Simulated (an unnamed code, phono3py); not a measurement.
# Phonon transport in BaO (Fm-3m), part 2 of 3

Aim: the lattice thermal conductivity of BaO against temperature, and which phonons carry it.

Measurements to reproduce:
- thermal conductivity 2.3 W/m/K near room temperature (given in “Combining the AFLOW GIBBS and Elastic Libraries to efficiently and robustly screen thermo-mechanical properties of solids”, 2017, arXiv:1611.05714)
- thermal conductivity 2.3 W/m/K near room temperature (given in “Predicting the lattice thermal conductivity of solids by solving the Boltzmann transport equation: AFLOW - AAPL an automated, accurate and efficient framework”, 2017, arXiv:1611.05481)

unnamed code; DFT LDA, scalar-relativistic, plane waves, PAW.

So far. Step 2 (Probe on a coarse mesh): The start is under -2.9 GPa at this level and looks like an insulator or semiconductor on this mesh. Step 4 (Tight relaxation): The residual pressure is -0.0066 GPa, small enough for phonons. The relaxed cell has a = 5.434 Å (conventional setting).

The database entry behind the starting cell differs from later determinations by our own check (about 0.7 % short), so it need not match the best structure at ambient conditions.

## 5. A cheap rung, third order supercell 2×2×2, atoms in the supercell 16

A small supercell and a short cutoff cost little, and show how far such settings carry.

input.yaml reads:

```yaml
crystal:
  lattice:
    - [0.0, 2.7170090064, 2.7170090064]
    - [2.7170090064, 0.0, 2.7170090064]
    - [2.7170090064, 2.7170090064, 0.0]
  atoms:
    - { symbol: Ba, position: [0.0, 0.0, 0.0] }
    - { symbol: O, position: [0.5, 0.5, 0.5] }
kpoints:
  mp_grid: { grid: [6, 6, 6] }
hamiltonian:
  xc: lda
scf:
  occupations: { method: fixed }
output:
  eigenvalues: true
phonons:
  method: fd
  dielectric: true
  supercell: [2, 2, 2]
  temperatures: { t_max: 1000, t_step: 50 }
  qpath:
    path:
      - [[0.0, 0.0, 0.0], [0.5, 0.0, 0.5], [0.625, 0.25, 0.625]]
      - [[0.375, 0.375, 0.75], [0.0, 0.0, 0.0], [0.5, 0.5, 0.5], [0.5, 0.25, 0.75], [0.5, 0.0, 0.5]]
    npoints: 10
  third_order: { supercell: [2, 2, 2], pair_cutoff: 2.867 }
  lattice_thermal_conductivity:
    qmesh: [11, 11, 11]
    temperatures: [100.0, 150.0, 200.0, 300.0, 400.0, 500.0, 600.0, 800.0]
    isotope_mass_variance:
      - { species: Ba, variance: 6.237e-05 }
      - { species: O, variance: 3.359e-05 }
```

Launch:

```bash
$ dft run input.yaml --threads 4 --pin off --max-ram 16384MiB --backend cpu --events-out ev --progress --plain --runs-dir out
```

Numbers of over 12 decimals in the logs are rounded to 6 here.

What it wrote:

```text
Warning: phonons.dielectric: true without phonons.rigid_motions: the static dielectric tensor ε⁰ will be withheld (ε∞, Z* and the rows of modes are given); for a crystal or a slab, whose only rigid motions are the translations, set phonons.rigid_motions: translations
[...]
Crystal: 16 atoms, lattice volume = 320.917 Å³
Basis set: ecut = 420 eV, 6231 PW (Γ)
Bands: 80, of which v1, the nominal top of the filled ones, is band 64 counted from 1 (63 counted from 0)
Symmetry: 384 space group operations
k-points: 4 of 27
[...]
SCF iter   1: F=—  HF=-50700.813083 eV  |F-HF|=—  |Δ(HF+E_count)|=         —  Δρ=8.43e-8  dr2=2.31e-11  ethr=1.00e-12  ⟨swp⟩=3.0  Hψ=796  notcnv=0
[...]
SCF iter   2: F=-50700.813083 eV  HF=-50700.813083 eV  |F-HF|=2.18e-11  |Δ(HF+E_count)|=    0.00e0  Δρ=4.63e-8  dr2=4.55e-12  ethr=1.00e-12  ⟨swp⟩=4.0  Hψ=944  notcnv=0
SCF 1 converged in 2 iterations: F = -50700.813083 eV  dr2 = 4.55e-12
[...]
Crystal: 2 atoms, lattice volume = 40.115 Å³
Basis set: ecut = 420 eV, 749 PW (Γ), exchange–correlation on 54×54×54 points (8 copies of the dense FFT grid, shifted against one another)
Bands: 12, of which v1, the nominal top of the filled ones, is band 8 counted from 1 (7 counted from 0)
Symmetry: 48 space group operations
k-points: 30 of 216 (irreducible under 8 space group operations, time reversal used)
[...]
SCF iter   5: F=-6337.601635 eV  HF=-6337.601635 eV  |F-HF|=5.55e-11  |Δ(HF+E_count)|=  1.27e-11  Δρ=4.03e-7  dr2=5.80e-11  ethr=1.00e-12  ⟨swp⟩=6.3  Hψ=2036  notcnv=0
SCF 2 converged in 5 iterations: F = -6337.601635 eV  dr2 = 5.80e-11
[...]
NSCF: frozen V_eff on 2 k-points
DFPT response loops at Γ: preconditioner auto → none (the input reference at scf.mixing.eps_inf says where Resta's filter doesn't serve); β = 0.50; Broyden in place of MSR1
Symmetry: 8 space group operations
k-points: 6 of 27 (time reversal used)
[...]
SCF iter   9: F=-50700.813067 eV  HF=-50700.813067 eV  |F-HF|=2.18e-11  |Δ(HF+E_count)|=  1.46e-11  Δρ=1.10e-8  dr2=3.48e-13  ethr=1.00e-12  ⟨swp⟩=5.0  Hψ=2040  notcnv=0
SCF 3 converged in 9 iterations: F = -50700.813067 eV  dr2 = 3.48e-13
[...]
SCF iter   8: F=-50700.813074 eV  HF=-50700.813074 eV  |F-HF|=1.46e-11  |Δ(HF+E_count)|=  1.46e-11  Δρ=1.62e-8  dr2=5.87e-13  ethr=1.00e-12  ⟨swp⟩=5.0  Hψ=2125  notcnv=0
SCF 4 converged in 8 iterations: F = -50700.813074 eV  dr2 = 5.87e-13
[...]
Symmetry: 96 space group operations
k-points: 6 of 27
[...]
SCF iter   3: F=-50700.813083 eV  HF=-50700.813083 eV  |F-HF|=7.28e-12  |Δ(HF+E_count)|=  2.18e-11  Δρ=5.58e-8  dr2=1.00e-11  ethr=1.00e-12  ⟨swp⟩=2.3  Hψ=1140  notcnv=0
SCF 5 converged in 3 iterations: F = -50700.813083 eV  dr2 = 1.00e-11
Symmetry: 6 space group operations
[...]
SCF iter   8: F=-50700.810799 eV  HF=-50700.810799 eV  |F-HF|=2.91e-11  |Δ(HF+E_count)|=  6.98e-10  Δρ=2.75e-7  dr2=2.38e-10  ethr=1.00e-12  ⟨swp⟩=3.5  Hψ=1876  notcnv=0
SCF 6 converged in 8 iterations: F = -50700.810799 eV  dr2 = 2.38e-10
Symmetry: 2 space group operations
k-points: 10 of 27 (time reversal used)
[...]
SCF iter  10: F=-50700.805868 eV  HF=-50700.805868 eV  |F-HF|=7.28e-12  |Δ(HF+E_count)|=  2.26e-10  Δρ=7.06e-8  dr2=1.47e-11  ethr=1.00e-12  ⟨swp⟩=4.0  Hψ=2384  notcnv=0
SCF 7 converged in 10 iterations: F = -50700.805868 eV  dr2 = 1.47e-11
[...]
SCF iter   8: F=-50700.811153 eV  HF=-50700.811153 eV  |F-HF|=4.37e-11  |Δ(HF+E_count)|=  4.87e-10  Δρ=2.29e-7  dr2=1.66e-10  ethr=1.00e-12  ⟨swp⟩=3.3  Hψ=3170  notcnv=0
SCF 8 converged in 8 iterations: F = -50700.811153 eV  dr2 = 1.66e-10
Symmetry: 1 space group operations
k-points: 14 of 27 (time reversal used)
[...]
SCF iter   8: F=-50700.809580 eV  HF=-50700.809580 eV  |F-HF|=7.28e-11  |Δ(HF+E_count)|=   2.90e-9  Δρ=4.31e-7  dr2=5.36e-10  ethr=1.00e-12  ⟨swp⟩=3.5  Hψ=4682  notcnv=0
SCF 9 converged in 8 iterations: F = -50700.809580 eV  dr2 = 5.36e-10
[...]
SCF 10 converged in 8 iterations: F = -50700.809591 eV  dr2 = 9.00e-10
[...]
SCF 11 converged in 8 iterations: F = -50700.809350 eV  dr2 = 4.75e-10
[...]
SCF 12 converged in 9 iterations: F = -50700.809468 eV  dr2 = 3.81e-10
[...]
SCF 13 converged in 10 iterations: F = -50700.809611 eV  dr2 = 1.03e-11
[...]
SCF 14 converged in 10 iterations: F = -50700.809585 eV  dr2 = 7.74e-12
[...]
SCF 15 converged in 10 iterations: F = -50700.809463 eV  dr2 = 1.05e-11
[...]
SCF 16 converged in 10 iterations: F = -50700.809534 eV  dr2 = 1.12e-10
[...]
SCF 17 converged in 8 iterations: F = -50700.811810 eV  dr2 = 8.50e-11
[...]
SCF iter   8: F=-50700.809054 eV  HF=-50700.809054 eV  |F-HF|=8.00e-11  |Δ(HF+E_count)|=   3.14e-9  Δρ=3.43e-7  dr2=3.57e-10  ethr=1.00e-12  ⟨swp⟩=3.8  Hψ=3329  notcnv=0
SCF 18 converged in 8 iterations: F = -50700.809054 eV  dr2 = 3.57e-10
[...]
SCF iter   8: F=-50700.812007 eV  HF=-50700.812007 eV  |F-HF|=5.09e-11  |Δ(HF+E_count)|=  5.24e-10  Δρ=1.88e-7  dr2=8.71e-11  ethr=1.00e-12  ⟨swp⟩=4.3  Hψ=2770  notcnv=0
SCF 19 converged in 8 iterations: F = -50700.812007 eV  dr2 = 8.71e-11
[...]
SCF iter  10: F=-50700.809586 eV  HF=-50700.809586 eV  |F-HF|=0.00e0  |Δ(HF+E_count)|=  2.91e-10  Δρ=9.03e-8  dr2=1.98e-11  ethr=1.00e-12  ⟨swp⟩=2.1  Hψ=3725  notcnv=0
SCF 20 converged in 10 iterations: F = -50700.809586 eV  dr2 = 1.98e-11
[...]
SCF iter   8: F=-50700.809637 eV  HF=-50700.809637 eV  |F-HF|=7.28e-11  |Δ(HF+E_count)|=   1.79e-9  Δρ=3.52e-7  dr2=4.09e-10  ethr=1.00e-12  ⟨swp⟩=3.3  Hψ=3421  notcnv=0
SCF 21 converged in 8 iterations: F = -50700.809637 eV  dr2 = 4.09e-10
[...]
SCF iter   8: F=-50700.809538 eV  HF=-50700.809538 eV  |F-HF|=2.91e-11  |Δ(HF+E_count)|=   1.14e-9  Δρ=1.83e-7  dr2=1.24e-10  ethr=1.00e-12  ⟨swp⟩=4.9  Hψ=2802  notcnv=0
SCF 22 converged in 8 iterations: F = -50700.809538 eV  dr2 = 1.24e-10
[...]
SCF iter  10: F=-50700.809467 eV  HF=-50700.809467 eV  |F-HF|=0.00e0  |Δ(HF+E_count)|=  2.98e-10  Δρ=9.13e-8  dr2=1.85e-11  ethr=1.00e-12  ⟨swp⟩=2.1  Hψ=3714  notcnv=0
SCF 23 converged in 10 iterations: F = -50700.809467 eV  dr2 = 1.85e-11
[...]
SCF iter   8: F=-50700.809565 eV  HF=-50700.809565 eV  |F-HF|=3.64e-11  |Δ(HF+E_count)|=   1.26e-9  Δρ=2.86e-7  dr2=2.63e-10  ethr=1.00e-12  ⟨swp⟩=3.3  Hψ=3428  notcnv=0
SCF 24 converged in 8 iterations: F = -50700.809565 eV  dr2 = 2.63e-10
[...]
SCF iter  10: F=-50700.809580 eV  HF=-50700.809580 eV  |F-HF|=2.18e-11  |Δ(HF+E_count)|=  2.91e-10  Δρ=8.42e-8  dr2=1.62e-11  ethr=1.00e-12  ⟨swp⟩=2.1  Hψ=3718  notcnv=0
SCF 25 converged in 10 iterations: F = -50700.809580 eV  dr2 = 1.62e-11
[...]
SCF iter  10: F=-50700.809463 eV  HF=-50700.809463 eV  |F-HF|=1.46e-11  |Δ(HF+E_count)|=  3.64e-10  Δρ=9.31e-8  dr2=1.89e-11  ethr=1.00e-12  ⟨swp⟩=2.1  Hψ=3727  notcnv=0
SCF 26 converged in 10 iterations: F = -50700.809463 eV  dr2 = 1.89e-11
[...]
SCF iter   8: F=-50700.809348 eV  HF=-50700.809348 eV  |F-HF|=7.28e-12  |Δ(HF+E_count)|=   1.24e-9  Δρ=1.87e-7  dr2=1.28e-10  ethr=1.00e-12  ⟨swp⟩=5.0  Hψ=2798  notcnv=0
SCF 27 converged in 8 iterations: F = -50700.809348 eV  dr2 = 1.28e-10
SCF converged after 2 iterations
Free energy (F): -50700.813083 eV
[...]
Internal energy: -50700.813083 eV  (E = F + TS)
E sigma→0 (E₀):  -50700.813083 eV
Fermi energy:    9.015297 eV
[...]
--- Band table (eV) ---
  k-point 0: bands = [... 60 lower, 8.6864, 9.0153, 9.0153, 9.0153, 10.6996, 10.6996, 10.6996, 12.6120, ... 12 higher]
  k-point 1: bands = [... 60 lower, 8.3260, 8.5820, 8.5820, 8.5820, 11.5123, 11.5123, 11.5123, 13.2335, ... 12 higher]
  k-point 2: bands = [... 60 lower, 8.6661, 8.6661, 8.8670, 8.8670, 11.1577, 12.0255, 12.0255, 12.4377, ... 12 higher]
  k-point 3: bands = [... 60 lower, 8.3711, 8.5306, 8.5306, 8.7187, 12.3071, 12.3071, 12.3958, 12.3958, ... 12 higher]
--- Phonons: 2 displaced members + reference (amplitude 0.0025 Å, Σ member SCF iterations 17) ---
  symmetry images taken by strict's conditions (phonons.symmetry_images: auto; settled by no image being taken that strict refuses); asymmetry of the core-correction force 7.1e-14 eV/Å at the most on a site, 5.2e-13 eV/Å summed over every site of the supercell
  ASR residual: 1.319e-4 → 0.000e0 eV/Å²; symmetrization residual: 2.119e-5 eV/Å²
  largest component of a force at the reference: 7.2e-29 eV/Å
  ASR residual per site (eV/Å²): 2.10e-5 1.32e-4
  Γ frequencies (cm⁻¹): 0.00 0.00 0.00 85.13 85.13 85.13
  Unit cell's response to a homogeneous field, on a k mesh of 6×6×6: 1 representative field direction (Σ response iterations 7)
  ε∞ (high-frequency dielectric tensor):
        4.270687    -0.000000    -0.000000
        0.000000     4.270687    -0.000000
        0.000000     0.000000     4.270687
  ε⁰ (static dielectric tensor): not given — the deck does not say what the cell's rigid motions are, and on a molecule in a box or a wire the rigid rotations would enter the sum over the modes at Γ. For a crystal or a slab, whose only rigid motions are the translations, set phonons.rigid_motions: translations.
  Born effective charges Z* (e; rows j = field, columns β = displacement):
    site 0:
         2.79853    0.00000   -0.00000
        -0.00000    2.79853    0.00000
         0.00000    0.00000    2.79853
    site 1:
        -2.79853   -0.00000    0.00000
         0.00000   -2.79853   -0.00000
         0.00000   -0.00000   -2.79853
  Z* charge neutrality: 2.683e-5 e pre-enforcement
  k-mesh period / interband length: 23.1 Å / 1.41 Å = 16.40 at k = (0.0000, 0.0000, 0.0000), direct gap 4.240 eV — 14 or more, which is no proof of convergence
  optical modes at Γ without the LO–TO term, one row a degenerate level:
      ω (cm⁻¹)  modes    IR ((D/Å)²/amu)
         85.13      3            37.8278
  optical modes at Γ + LO–TO along q̂ = [1.0000, 0.0000, 0.0000]:
      ω (cm⁻¹)  modes    IR ((D/Å)²/amu)
         85.13      2            25.2185
        405.25      1            12.6093
  optical modes at Γ + LO–TO along q̂ = [0.0000, 1.0000, 0.0000]:
      ω (cm⁻¹)  modes    IR ((D/Å)²/amu)
         85.13      2            25.2185
        405.25      1            12.6093
  optical modes at Γ + LO–TO along q̂ = [0.0000, 0.0000, 1.0000]:
      ω (cm⁻¹)  modes    IR ((D/Å)²/amu)
         85.13      2            25.2185
        405.25      1            12.6093
  density of states and harmonic sums: on the 20×20×20 q-mesh, interpolated from the force constants of a 2×2×2 supercell (with the dipole–dipole term)
  largest difference from the sums on the solved wave vectors: F 1.90e-2 eV, S 5.15e-5 and C_V 3.20e-5 eV/K
  zero-point energy: 0.058558 eV/cell   skipped modes (ω ≤ 0): 3   left out of the sums: 6.25e-5 of the cell's modes: C_V's classical limit lies that fraction below 3 k_B per atom; for a crystal, a wire or a layer, F and S can be off by more, and a phonons.interpolated_qmesh denser along its periods is the remedy for the sampling
--- Third-order force constants: 22 member SCFs in a 2×2×2 supercell (pair cutoff 2.867 Å, amplitude 0.03 Å, SCF threshold 1.00e-9 eV, Σ member SCF iterations 195) ---
[...]
38 force-constant blocks with the first atom in the home cell, fitted with 6 parameters over 4 symmetry orbits; no atom triplet left out
  sum-rule residual: 1.837e0 → 8.882e-16 eV/Å³; symmetrization residual: 1.134e-2 eV/Å³; largest sum-rule correction relative to its orbit: 1.606e-1, on the orbit of the block of home site 0 with site 1 of cell (-1, -1, 0) and site 0 of cell (0, 0, 0), whose norm before the correction was 8.438e0 eV/Å³
--- Lattice thermal conductivity: 11×11×11 mesh (56 irreducible points), tetrahedron method ---
  three-phonon and isotope scattering only; four-phonon, boundary and, in a metal, phonon-electron scattering are left out
  each conductivity is what the modes' populations carry and what the coherences between them add
  conductivity (a third of the tensor's trace), W/(m K), in the relaxation-time approximation and from the full solution:
       T (K)   relaxation time   full solution  iterations             ending  least Ritz value
      100.00           10.7844         11.3002           8          converged          5.190e-1
      150.00            7.8622          8.2087           8          converged          5.184e-1
      200.00            6.3656          6.6413           8          converged          5.185e-1
      300.00            4.6519          4.8507           8          converged          5.187e-1
      400.00            3.6799          3.8347           8          converged          5.188e-1
      500.00            3.0588          3.1851           8          converged          5.188e-1
      600.00            2.6307          2.7371           8          converged          5.188e-1
      800.00            2.0825          2.1632           8          converged          5.188e-1
```

Elapsed: 2.4 min, on 4 threads of Arm Neoverse V2, shared host; peak memory 1 GiB.

Numbers from this step:

| Item | Value |
| --- | --- |
| Γ frequencies | 0, 0, 0, 85.13, 85.13, 85.13 cm⁻¹ (negative: imaginary) |
| lowest frequency on the path | 0 cm⁻¹ |
| zero-point energy | 0.05856 eV/cell |
| point group | m-3m |
| highest frequency | 405.3 cm⁻¹ |
| Debye temperature from the second moment | 334 K |
| κ at 300 K (relaxation time) | 4.652 W/m/K |
| κ at 300 K (full solution) | 4.851 W/m/K |
| dipole term | run |
| mean free path at half of κ | 5.84 nm |
| share of κ above the three lowest branches | 0.318 |
| third-order blocks | 38 |
| periodic aliases dropped | 0 |
| largest relative sum-rule correction | 0.1606 |
| displaced cells, third order | 22 |

W/m/K. Kappa, by row:

```csv
T (K),RTA xx,RTA yy,RTA zz,full xx,full yy,full zz,coherence part xx,coherence part yy,coherence part zz,ending,iterations,least Ritz value
100,10.78,10.78,10.78,11.3,11.3,11.3,0.1031,0.1031,0.1031,converged,8,0.519
150,7.862,7.862,7.862,8.209,8.209,8.209,0.1453,0.1453,0.1453,converged,8,0.518
200,6.366,6.366,6.366,6.641,6.641,6.641,0.1696,0.1696,0.1696,converged,8,0.518
300,4.652,4.652,4.652,4.851,4.851,4.851,0.1991,0.1991,0.1991,converged,8,0.519
400,3.68,3.68,3.68,3.835,3.835,3.835,0.2192,0.2192,0.2192,converged,8,0.519
500,3.059,3.059,3.059,3.185,3.185,3.185,0.2352,0.2352,0.2352,converged,8,0.519
600,2.631,2.631,2.631,2.737,2.737,2.737,0.2487,0.2487,0.2487,converged,8,0.519
800,2.082,2.082,2.082,2.163,2.163,2.163,0.2704,0.2704,0.2704,converged,8,0.519
```

This rung gives 4.65 W/(m K) at 300 K by relaxation time, but with 16 atoms, 1 neighbour distance inside the cutoff and a 11×11×11 mesh it is a test, not the conductivity of the crystal.

(Part 2 of 3 ends here.)

[Logs are printed without paths, hosts, clocks, repeated set-up lines and the standing remarks that a program may print on its own settings, such as how far it seeks lower states.]

[Hosts, paths, dates, database ids (printed as entryN), source tags and the programs' standing remarks are cut or masked in the printed files.]

[A step with changed settings may run another functional than the one named; its input shows which.]
